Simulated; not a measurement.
## Rb_Al (+1) in a 72-atom cell of AlN (P6_3mc)

Wanted: the geometry of Rb_Al at charge +1 in AlN (P6_3mc), and the states that it brings. We take a cell of 72 host atoms with 1 Al taken out and 1 Rb put in.

Calculated with an electronic-structure code; plane-wave PAW DFT, r2SCAN; relaxation and single points of a defect supercell at fixed charge in a uniform background.

### Step 1. Starting point

The cell holds 72 atoms: 35 Al, 36 N and 1 Rb. Its edges and angles: a = 9.320 Å, b = 9.320 Å, c = 9.956 Å, α = 90.0°, β = 90.0°, γ = 120.0°. It derives from AlN (space group P6_3mc). Nearest the centre at fractional (0.444, 0.556, 0.500): Rb34 at 0.00 Å, N11 at 1.89 Å, N43 at 1.89 Å, N35 at 1.89 Å, N40 at 1.90 Å, Al9 at 3.07 Å, Al13 at 3.07 Å, Al41 at 3.07 Å. The cell carries charge +1.

As a file:

```xyz
72
Lattice="9.3196 0.0000 0.0000 -4.6598 8.0710 0.0000 0.0000 0.0000 9.9565" Properties=species:S:1:pos:R:3 pbc="T T T"
Al    1.5533    0.8968    2.4852
Al    0.0000    1.7936    4.9743
N     1.5533    0.8968    4.3848
N     0.0000    1.7936    1.8957
Al    1.5533    0.8968    7.4634
Al    0.0000    1.7936    9.9525
N     1.5533    0.8968    9.3631
N     0.0000    1.7936    6.8739
Al    0.0000    3.5871    2.4852
Al   -1.5533    4.4839    4.9743
N     0.0000    3.5871    4.3848
N    -1.5533    4.4839    1.8957
Al    0.0000    3.5871    7.4634
Al   -1.5533    4.4839    9.9525
N     0.0000    3.5871    9.3631
N    -1.5533    4.4839    6.8739
Al   -1.5533    6.2774    2.4852
Al   -3.1065    7.1742    4.9743
N    -1.5533    6.2774    4.3848
N    -3.1065    7.1742    1.8957
Al   -1.5533    6.2774    7.4634
Al   -3.1065    7.1742    9.9525
N    -1.5533    6.2774    9.3631
N    -3.1065    7.1742    6.8739
Al    4.6598    0.8968    2.4852
Al    3.1065    1.7936    4.9743
N     4.6598    0.8968    4.3848
N     3.1065    1.7936    1.8957
Al    4.6598    0.8968    7.4634
Al    3.1065    1.7936    9.9525
N     4.6598    0.8968    9.3631
N     3.1065    1.7936    6.8739
Al    3.1065    3.5871    2.4852
Rb    1.5533    4.4839    4.9743
N     3.1065    3.5871    4.3848
N     1.5533    4.4839    1.8957
Al    3.1065    3.5871    7.4634
Al    1.5533    4.4839    9.9525
N     3.1065    3.5871    9.3631
N     1.5533    4.4839    6.8739
Al    1.5533    6.2774    2.4852
Al    0.0000    7.1742    4.9743
N     1.5533    6.2774    4.3848
N     0.0000    7.1742    1.8957
Al    1.5533    6.2774    7.4634
Al    0.0000    7.1742    9.9525
N     1.5533    6.2774    9.3631
N     0.0000    7.1742    6.8739
Al    7.7663    0.8968    2.4852
Al    6.2130    1.7936    4.9743
N     7.7663    0.8968    4.3848
N     6.2130    1.7936    1.8957
Al    7.7663    0.8968    7.4634
Al    6.2130    1.7936    9.9525
N     7.7663    0.8968    9.3631
N     6.2130    1.7936    6.8739
Al    6.2130    3.5871    2.4852
Al    4.6598    4.4839    4.9743
N     6.2130    3.5871    4.3848
N     4.6598    4.4839    1.8957
Al    6.2130    3.5871    7.4634
Al    4.6598    4.4839    9.9525
N     6.2130    3.5871    9.3631
N     4.6598    4.4839    6.8739
Al    4.6598    6.2774    2.4852
Al    3.1065    7.1742    4.9743
N     4.6598    6.2774    4.3848
N     3.1065    7.1742    1.8957
Al    4.6598    6.2774    7.4634
Al    3.1065    7.1742    9.9525
N     4.6598    6.2774    9.3631
N     3.1065    7.1742    6.8739
```

Known beforehand: the electronic dielectric constant, (4.49, 4.49, 4.72), and the static one, (8.15, 8.15, 9.65), computed on the host (DFPT, PBEsol, on the r2SCAN cell), and a cell off the functional's own equilibrium shifts the ionic part.

The cell's shortest repeat is 9.3 Å.

Spin is on, and the cell's moment is fixed at 3 μB.

### Step 2. Geometry, r2SCAN

Each atom starts 0.05 Å or so off its site in a random direction: a symmetric start keeps its symmetry, and would miss off-centre moves and Jahn–Teller distortions. Forces are taken at one point at (¼, ¼, ¼). The cell holds 1 electron fewer than the neutral one, with a uniform background that keeps it neutral on the whole. The moment is locked at 3 μB to get this spin state; other moments, where tried, are runs of their own.

File qp1_M3.relax/input.yaml:

```yaml
crystal:
  lattice:
    - [9.31956554, 9.0e-08, 0.0]
    - [-4.65978284, 8.07098046, 0.0]
    - [0.0, 0.0, 9.95647772]
  atoms:
    - { symbol: Al, position: [0.22222222, 0.11111111, 0.24960167] }
    - { symbol: Al, position: [0.11111111, 0.22222222, 0.49960167] }
    - { symbol: "N", position: [0.22222222, 0.11111111, 0.44039833] }
    - { symbol: "N", position: [0.11111111, 0.22222222, 0.19039833] }
    - { symbol: Al, position: [0.22222222, 0.11111111, 0.74960167] }
    - { symbol: Al, position: [0.11111111, 0.22222222, 0.99960167] }
    - { symbol: "N", position: [0.22222222, 0.11111111, 0.94039833] }
    - { symbol: "N", position: [0.11111111, 0.22222222, 0.69039833] }
    - { symbol: Al, position: [0.22222222, 0.44444444, 0.24960167] }
    - { symbol: Al, position: [0.11111111, 0.55555556, 0.49960167] }
    - { symbol: "N", position: [0.22222222, 0.44444444, 0.44039833] }
    - { symbol: "N", position: [0.11111111, 0.55555556, 0.19039833] }
    - { symbol: Al, position: [0.22222222, 0.44444444, 0.74960167] }
    - { symbol: Al, position: [0.11111111, 0.55555556, 0.99960167] }
    - { symbol: "N", position: [0.22222222, 0.44444444, 0.94039833] }
    - { symbol: "N", position: [0.11111111, 0.55555556, 0.69039833] }
    - { symbol: Al, position: [0.22222222, 0.77777778, 0.24960167] }
    - { symbol: Al, position: [0.11111111, 0.88888889, 0.49960167] }
    - { symbol: "N", position: [0.22222222, 0.77777778, 0.44039833] }
    - { symbol: "N", position: [0.11111111, 0.88888889, 0.19039833] }
    - { symbol: Al, position: [0.22222222, 0.77777778, 0.74960167] }
    - { symbol: Al, position: [0.11111111, 0.88888889, 0.99960167] }
    - { symbol: "N", position: [0.22222222, 0.77777778, 0.94039833] }
    - { symbol: "N", position: [0.11111111, 0.88888889, 0.69039833] }
    - { symbol: Al, position: [0.55555556, 0.11111111, 0.24960167] }
    - { symbol: Al, position: [0.44444444, 0.22222222, 0.49960167] }
    - { symbol: "N", position: [0.55555556, 0.11111111, 0.44039833] }
    - { symbol: "N", position: [0.44444444, 0.22222222, 0.19039833] }
    - { symbol: Al, position: [0.55555556, 0.11111111, 0.74960167] }
    - { symbol: Al, position: [0.44444444, 0.22222222, 0.99960167] }
    - { symbol: "N", position: [0.55555556, 0.11111111, 0.94039833] }
    - { symbol: "N", position: [0.44444444, 0.22222222, 0.69039833] }
    - { symbol: Al, position: [0.55555556, 0.44444444, 0.24960167] }
    - { symbol: Rb, position: [0.44444444, 0.55555556, 0.49960167] }
    - { symbol: "N", position: [0.55555556, 0.44444444, 0.44039833] }
    - { symbol: "N", position: [0.44444444, 0.55555556, 0.19039833] }
    - { symbol: Al, position: [0.55555556, 0.44444444, 0.74960167] }
    - { symbol: Al, position: [0.44444444, 0.55555556, 0.99960167] }
    - { symbol: "N", position: [0.55555556, 0.44444444, 0.94039833] }
    - { symbol: "N", position: [0.44444444, 0.55555556, 0.69039833] }
    - { symbol: Al, position: [0.55555556, 0.77777778, 0.24960167] }
    - { symbol: Al, position: [0.44444444, 0.88888889, 0.49960167] }
    - { symbol: "N", position: [0.55555556, 0.77777778, 0.44039833] }
    - { symbol: "N", position: [0.44444444, 0.88888889, 0.19039833] }
    - { symbol: Al, position: [0.55555556, 0.77777778, 0.74960167] }
    - { symbol: Al, position: [0.44444444, 0.88888889, 0.99960167] }
    - { symbol: "N", position: [0.55555556, 0.77777778, 0.94039833] }
    - { symbol: "N", position: [0.44444444, 0.88888889, 0.69039833] }
    - { symbol: Al, position: [0.88888889, 0.11111111, 0.24960167] }
    - { symbol: Al, position: [0.77777778, 0.22222222, 0.49960167] }
    - { symbol: "N", position: [0.88888889, 0.11111111, 0.44039833] }
    - { symbol: "N", position: [0.77777778, 0.22222222, 0.19039833] }
    - { symbol: Al, position: [0.88888889, 0.11111111, 0.74960167] }
    - { symbol: Al, position: [0.77777778, 0.22222222, 0.99960167] }
    - { symbol: "N", position: [0.88888889, 0.11111111, 0.94039833] }
    - { symbol: "N", position: [0.77777778, 0.22222222, 0.69039833] }
    - { symbol: Al, position: [0.88888889, 0.44444444, 0.24960167] }
    - { symbol: Al, position: [0.77777778, 0.55555556, 0.49960167] }
    - { symbol: "N", position: [0.88888889, 0.44444444, 0.44039833] }
    - { symbol: "N", position: [0.77777778, 0.55555556, 0.19039833] }
    - { symbol: Al, position: [0.88888889, 0.44444444, 0.74960167] }
    - { symbol: Al, position: [0.77777778, 0.55555556, 0.99960167] }
    - { symbol: "N", position: [0.88888889, 0.44444444, 0.94039833] }
    - { symbol: "N", position: [0.77777778, 0.55555556, 0.69039833] }
    - { symbol: Al, position: [0.88888889, 0.77777778, 0.24960167] }
    - { symbol: Al, position: [0.77777778, 0.88888889, 0.49960167] }
    - { symbol: "N", position: [0.88888889, 0.77777778, 0.44039833] }
    - { symbol: "N", position: [0.77777778, 0.88888889, 0.19039833] }
    - { symbol: Al, position: [0.88888889, 0.77777778, 0.74960167] }
    - { symbol: Al, position: [0.77777778, 0.88888889, 0.99960167] }
    - { symbol: "N", position: [0.88888889, 0.77777778, 0.94039833] }
    - { symbol: "N", position: [0.77777778, 0.88888889, 0.69039833] }
  host:
    repeats: [3, 3, 2]
    atoms:
      - { symbol: Al, position: [0.66666667, 0.33333333, 0.49920333] }
      - { symbol: Al, position: [0.33333333, 0.66666667, 0.99920333] }
      - { symbol: "N", position: [0.66666667, 0.33333333, 0.88079667] }
      - { symbol: "N", position: [0.33333333, 0.66666667, 0.38079667] }
total_charge: 1
basis:
  ecutwfc: 500
  xc_grid: 2
hamiltonian:
  xc: r2scan
  pseudopotentials: { kind: paw, paw: { folder: soft_1 } }
kpoints:
  mp_grid: { grid: [1, 1, 1], shift: [0.25, 0.25, 0.25] }
magnetization:
  spin_polarized: true
  initial_magnetization: 3
  spin_locking: { lock_magnetization: hard }
scf:
  occupations: { method: fixed }
  max_iter: 60
output:
  forces: true
  charged_corrections:
    epsilon: [4.49, 4.49, 4.72]
    static_epsilon: [8.15, 8.15, 9.65]
    defect_position: [0.444444, 0.555556, 0.499602]
relax:
  f_tol: 0.02
  max_steps: 80
  random_displacement: { amplitude: 0.05, seed: 5226 }
checkpoint:
  write: "../qp1_M3.relax.run"
  compress: false
  write_wavefunctions: true
  write_every: 100000
```

Run with:

```
> dft run input.yaml --threads 4 --pin off --max-ram 15073MiB --backend cpu --events-out ev --progress --plain --runs-dir out
```

Numbers of over 12 decimals in the logs are rounded to 6 here.

The program printed:

```text
[... repeated set-up lines and file paths are left out, and long positions are rounded to six places ...]
Warning: This run holds its total moment fixed (magnetization.spin_locking.lock_magnetization: hard) and mixes its density by anderson or broyden (scf.mixing.algorithm, typed or taken by auto). [...]
Engine: dft, aarch64-unknown-linux-gnu
Pseudopotentials: kind: paw
Pseudopotential: Al, paw, valence charge 3, recommended cutoff 500 eV (meta_gga), soft_1/Al.paw
Pseudopotential: N, paw, valence charge 5, recommended cutoff 500 eV (meta_gga), soft_1/N.paw
Pseudopotential: Rb, paw, valence charge 9, recommended cutoff 500 eV (meta_gga), soft_1/Rb.paw
Functional definition: r2SCAN
  parameter k0 = 0.174
  parameter k1 = 0.065
  parameter a1 = 4.9479
  exchange = r2scan_x(k0 = k0, k1 = k1, a1 = a1)
  correlation = r2scan_c
Crystal: 72 atoms, lattice volume = 748.907 Å³
Basis set: ecut = 500 eV, 18913 PW (Γ), exchange–correlation on 144×144×150 points (8 copies of the dense FFT grid, shifted against one another)
Bands: 220, of which v1, the nominal top of the filled ones, is band 147 counted from 1 (146 counted from 0)
Symmetry: 1 space group operations
k-points: 1
Non-local potential: Al, projectors of the file, l = 0: 2, l = 1: 2, l = 2: 1
Non-local potential: N, projectors of the file, l = 0: 2, l = 1: 2, l = 2: 1
Non-local potential: Rb, projectors of the file, l = 0: 3, l = 1: 2, l = 2: 2
PAW form: soft (Blöchl's): semilocal exchange-correlation on the pseudo side does not see the compensation charge
PAW frozen core: Al, regenerated for the run's functional (the file was generated under x = pbe(κ = 0.804, μ = 0.219515), c = pbe(β = 0.066725))
PAW frozen core: N, regenerated for the run's functional (the file was generated under x = pbe(κ = 0.804, μ = 0.219515), c = pbe(β = 0.066725))
PAW frozen core: Rb, regenerated for the run's functional (the file was generated under x = pbe(κ = 0.804, μ = 0.219515), c = pbe(β = 0.066725))
PAW one-centre angular grid: Al, 302 points (default); XC on 160 Gauss nodes
PAW one-centre angular grid: N, 302 points (default); XC on 160 Gauss nodes
PAW one-centre angular grid: Rb, 302 points (default); XC on 160 Gauss nodes
Initial density: superposition of atomic densities (chi_scale 0.1, normalization cell, long waves kept (reshape's long-wave potential 0.20 eV rms))
Starting moments: Σ|m| = 3 μB on 72 of 72 sites
Initial wavefunctions: pseudopotential atomic-orbital guess
Functional: x = r2scan, c = r2scan; τ floored in thin density (d = 2e-4 eV/Å³)
SCF iter   1: F=—  HF=-36189.819542 eV  |F-HF|=—  |Δ(HF+E_count)|=         —  Δρ=7.04e-2 (↑7.04e-2 ↓6.71e-2)  dr2=1.73e2  dr2_τ=4.97e0  dr2_m=9.27e-1  M=3.000 μB ∫|m|=3.009 μB  β_m=1.20  ethr=3.10e-3  ⟨swp⟩=5.0  Hψ=1508  notcnv=0  defer=138
preconditioner: auto → Resta (q_TF=auto, 2.333 Å⁻¹)  ε∞=3.3  [insulator: Δε(μ)=0.233 eV  Ē_g=15.116 eV  n_scr=156 (ndim 8)  ℏωp=23.1 eV  f_vac=0.000  ε∞_Penn≈3.3]
spin=Collinear: Resta preconditioning applied to the charge; magnetization (m = ρ↑ − ρ↓) channel mixes plain (no charge-response kernel on spin).
SCF iter   2: F=—  HF=-36155.923195 eV  |F-HF|=—  |Δ(HF+E_count)|=    3.39e1  Δρ=3.53e-2 (↑3.53e-2 ↓3.53e-2)  dr2=4.75e1  dr2_τ=3.77e-1  dr2_m=1.89e-2  M=3.000 μB ∫|m|=3.204 μB  β_m=1.20  ethr=3.10e-3  ⟨swp⟩=3.0  Hψ=763  notcnv=0  defer=140  κ⁻¹=1.0e0(r=1)
SCF iter   3: F=—  HF=-36150.814399 eV  |F-HF|=—  |Δ(HF+E_count)|=    5.11e0  Δρ=1.77e-2 (↑1.77e-2 ↓1.74e-2)  dr2=5.97e0  dr2_τ=6.24e-2  dr2_m=1.05e-2  M=3.000 μB ∫|m|=3.267 μB  β_m=1.20  ethr=3.10e-3  ⟨swp⟩=3.0  Hψ=920  notcnv=0  defer=142  κ⁻¹=6.3e-2(r=2)
SCF iter   4: F=—  HF=-36151.484163 eV  |F-HF|=—  |Δ(HF+E_count)|=   6.70e-1  Δρ=1.18e-2 (↑1.18e-2 ↓1.17e-2)  dr2=2.10e0  dr2_τ=3.07e-2  dr2_m=1.96e-3  M=3.000 μB ∫|m|=3.226 μB  β_m=1.20  ethr=2.04e-3  ⟨swp⟩=2.5  Hψ=534  notcnv=0  defer=142  κ⁻¹=6.5e-3(r=3)
SCF iter   5: F=—  HF=-36151.647215 eV  |F-HF|=—  |Δ(HF+E_count)|=   1.63e-1  Δρ=1.99e-3 (↑1.78e-3 ↓1.99e-3)  dr2=6.47e-2  dr2_τ=1.89e-3  dr2_m=5.14e-3  M=3.000 μB ∫|m|=3.157 μB  β_m=1.20  ethr=7.15e-4  ⟨swp⟩=2.0  Hψ=534  notcnv=0  defer=140  κ⁻¹=5.3e-4(r=4)
SCF iter   6: F=—  HF=-36151.669012 eV  |F-HF|=—  |Δ(HF+E_count)|=   2.18e-2  Δρ=1.03e-3 (↑9.80e-4 ↓1.03e-3)  dr2=2.25e-2  dr2_τ=3.39e-4  dr2_m=6.01e-4  M=3.000 μB ∫|m|=3.170 μB  β_m=1.20  ethr=2.21e-5  ⟨swp⟩=2.5  Hψ=607  notcnv=0  defer=143  κ⁻¹=1.9e-4(r=5)
SCF iter   7: F=—  HF=-36151.670757 eV  |F-HF|=—  |Δ(HF+E_count)|=   1.74e-3  Δρ=5.95e-4 (↑5.71e-4 ↓5.95e-4)  dr2=6.36e-3  dr2_τ=1.26e-4  dr2_m=6.26e-5  M=3.000 μB ∫|m|=3.174 μB  β_m=1.20  ethr=7.69e-6  ⟨swp⟩=3.0  Hψ=607  notcnv=0  defer=143  κ⁻¹=7.8e-5(r=6)
SCF iter   8: F=—  HF=-36151.671300 eV  |F-HF|=—  |Δ(HF+E_count)|=   5.43e-4  Δρ=3.58e-4 (↑3.07e-4 ↓3.58e-4)  dr2=1.83e-3  dr2_τ=3.88e-5  dr2_m=8.97e-5  M=3.000 μB ∫|m|=3.175 μB  β_m=1.20  ethr=2.17e-6  ⟨swp⟩=2.0  Hψ=734  notcnv=0  defer=143  κ⁻¹=9.0e-6(r=7)
SCF iter   9: F=—  HF=-36151.671639 eV  |F-HF|=—  |Δ(HF+E_count)|=   3.39e-4  Δρ=1.80e-4 (↑1.54e-4 ↓1.80e-4)  dr2=4.74e-4  dr2_τ=7.34e-6  dr2_m=1.34e-5  M=3.000 μB ∫|m|=3.175 μB  β_m=1.20  ethr=6.26e-7  ⟨swp⟩=2.0  Hψ=603  notcnv=0  defer=143  κ⁻¹=2.3e-6(r=8)
[...]
relax step  14: F+E_penalty+E_count = -36161.10040409 eV  Δ(F+E_penalty+E_count) = -1.791e-8 eV  max|allowed force component| = 1.150e-2 eV/Å  Δτ_max = 0.0000 Å  (2 SCF iters, accepted)
NSCF: frozen V_eff on 1 k-points
the band table was solved once a step of the walk had ended and its energy, with any forces and stress, was formed, with the checks that follow a solve (2436 applications of the Hamiltonian). They found nothing against the state; [...]
iter 1 solved again at ethr=2.44e-11 eV; its pass at ethr=3.10e-3 eV (dr2=7.14e-8 eV) is discarded
SCF iter   1: F=—  HF=-36161.100404 eV  |F-HF|=—  |Δ(HF+E_count)|=         —  Δρ=1.85e-6 (↑1.63e-6 ↓1.85e-6)  dr2=7.14e-8  dr2_τ=6.54e-10  dr2_m=9.20e-10  M=3.000 μB ∫|m|=3.347 μB  β_m=1.20  ethr=2.44e-11  ⟨swp⟩=1.0  Hψ=1220  notcnv=0
SCF iter   2: F=-36161.100404 eV  HF=-36161.100404 eV  |F-HF|=5.95e-9  |Δ(HF+E_count)|=   6.78e-9  Δρ=1.26e-6 (↑1.20e-6 ↓1.26e-6)  dr2=3.55e-8  dr2_τ=3.05e-10  dr2_m=6.49e-11  M=3.000 μB ∫|m|=3.347 μB  ethr=2.44e-11  ⟨swp⟩=3.0  Hψ=752  notcnv=0
SCF 15 converged in 2 iterations: F = -36161.100404 eV  dr2 = 3.55e-8
NSCF: frozen V_eff on 1 k-points
the band table was solved once a step of the walk had ended and its energy, with any forces and stress, was formed, with the checks that follow a solve (1597 applications of the Hamiltonian). They found nothing against the state; [...]
SCF converged after 2 iterations
Stability not checked: this state was not tested for a lower state beside it, because the mixer in use, unlike msr1, does not test its closes by its own steps (another_mixer; see scf.mixing.algorithm and scf.lower_state_search)
Magnetization: 3.0000 μB (148.0000 up, 145.0000 down)
Absolute magnetization: 3.3519 μB (∫|ρ↑−ρ↓|, with the PAW one-centre terms)
Spin contamination: 0.0206 ħ² per cell (⟨S²⟩ above its minimum at these occupations)
Per-site moments (μB) at R_I (Å): [(0.000119209, 0.773303), (-0.000818429, 0.763362), (0.0046521, 0.771841), [... 69 left out ...]
Free energy (F): -36161.100404 eV
Harris-Foulkes:  -36161.100404 eV  (|F-HF|=5.95e-9)
Internal energy: -36161.100404 eV  (E = F + TS)
E sigma→0 (E₀):  -36161.100404 eV
Fermi energy:    7.978066 (↑ 7.625505, ↓ 7.978066) eV
--- Per-component energies (eV) ---
  E_band       = 400.595660
  E_kinetic    = 5842.742664
  E_local      = -7918.560924  (includes V_loc(G=0)·N_el)
  E_nonlocal   = 1756.236527
  E_hartree    = 2881.223572
  E_xc         = -3545.652322
  E_vxc        = -4347.327088  (∫ρ·V_xc dr)
  E_paw        = -23945.699105  (= ΣΔE_a)
  E_vpaw       = -926.429334  (= ΣTr[D̂ρ^β])
  E_aug_tail   = 0.000298  (compensation charges beyond the density's cutoff)
  E_vtau       = 231.486731  (kinetic-family band-sum trace: ∫τ·v_τ [+ j·A + Jᵃ·Aᵃ] dr)
  E_ewald      = -11228.076069
  E_core_change = -3.315044  (= ΣΔE_core)
  E_smearing   = -0.000000  (= −TS)
  E_closure    = 0.000000  (closes the sum)
  E_deformation_potential = 17.553696  (in the stress; not in F)
  Σ components = -36161.100404   (vs F -36161.100404, Δ=0.00e0)
--- Forces (eV/Å), atoms counted from 1 ---
  atom   1  Al    -0.00238999     0.00154281    -0.00158098
  atom   2  Al     0.00450484     0.00290212     0.00185858
  [... 6 atoms left out ...]
  atom   9  Al     0.00361079     0.00107219    -0.00126748
  [... 1 atom left out ...]
  atom  11  N     -0.00015088    -0.00210024    -0.00023900
  [... 1 atom left out ...]
  atom  13  Al    -0.00213895    -0.00484885    -0.00319513
  [... 20 atoms left out ...]
  atom  34  Rb    -0.00069276    -0.00024965     0.00260502
  atom  35  N      0.00409613    -0.00156666     0.00114743
  [... 1 atom left out ...]
  atom  37  Al     0.00156125    -0.00057193    -0.01098262
  [... 2 atoms left out ...]
  atom  40  N      0.00383926    -0.00154101     0.00483837
  atom  41  Al     0.00074447    -0.00468829    -0.00167458
  [... 1 atom left out ...]
  atom  43  N      0.00182207     0.00370299    -0.00070143
  [... 1 atom left out ...]
  atom  45  Al     0.00340290     0.00445695    -0.00381627
  [... 27 atoms left out ...]
  max |Σ_I F_I| component: 3.21e-2 eV/Å
--- Charged-cell corrections in eV (Makov–Payne, q = +1.000 e, ε = [8.150, 8.150, 9.650]) ---
  F (periodic)     = -36161.100404  (uncorrected; the corrections below are reported, never added to it)
  E_corr1          = +0.262777  (monopole, q²α_M/2ε̄L, of the cell on which ε is isotropic)
  F Makov-Payne    = -36160.837627  (F + E_corr1; no measured alignment; for a localised charge, not one spread in a band: unchecked)
  no potential alignment in this run, which stands beside a crystal: run the host's input off dft write-host-input, and read the two finished runs by dft place-levels (neither reads a slab, a wire or a sheet, whose cell leaves a vacuum)
--- Band table (eV) ---
  k-point 0 ↑: bands = ["-18.8590", "-8.7617", "-8.6312", "-8.3862", [... 212 left out ...] "18.2169", "18.3145", "18.4648", "18.5837"]
  k-point 0 ↓: bands = ["-18.6620", "-8.5849", "-8.3087", "-8.2602", [... 212 left out ...] "18.2355", "18.3610", "18.5254", "18.6424"]
--- Relaxed structure (14 steps of the walk, 12 accepted, 0 SCFs on fresh bases) ---
  F+E_penalty+E_count = -36161.10040409 eV   max|allowed force component| = 1.150e-2 eV/Å
  atoms:
    - { symbol: Al, position: [0.223118, 0.111028, 0.247747] }
    - { symbol: Al, position: [0.105427, 0.213250, 0.499700] }
    [... 6 atoms left out ...]
    - { symbol: Al, position: [0.215390, 0.441045, 0.236437] }
    [... 1 atom left out ...]
    - { symbol: N, position: [0.167040, 0.417149, 0.421747] }
    [... 1 atom left out ...]
    - { symbol: Al, position: [0.212386, 0.439037, 0.762019] }
    [... 20 atoms left out ...]
    - { symbol: Rb, position: [0.440037, 0.560856, 0.507442] }
    - { symbol: N, position: [0.578743, 0.422131, 0.424884] }
    [... 1 atom left out ...]
    - { symbol: Al, position: [0.561893, 0.438999, 0.759589] }
    [... 2 atoms left out ...]
    - { symbol: N, position: [0.445333, 0.555474, 0.745672] }
    - { symbol: Al, position: [0.559884, 0.785586, 0.236427] }
    [... 1 atom left out ...]
    - { symbol: N, position: [0.583722, 0.833808, 0.421737] }
    [... 1 atom left out ...]
    - { symbol: Al, position: [0.561851, 0.788498, 0.762119] }
    [... 27 atoms left out ...]
```

The job ended after 8.3 min (4 threads of Arm Neoverse V1, shared host; peak memory 2.7 GiB).

(Part 1 of 2 ends here.)

[Logs are printed without paths, hosts, clocks, repeated set-up lines and the standing remarks that a program may print on its own settings, such as how far it seeks lower states.]

[Hosts, paths, dates, database ids (printed as entryN), source tags and the programs' standing remarks are cut or masked in the printed files.]

[A defect's name tells the site on which it was built; relaxed atoms can leave that site.]

[For some hosts the program warned that the k-mesh of the response run may be too coarse for force constants and the static dielectric constant; such warnings are not shown here.]
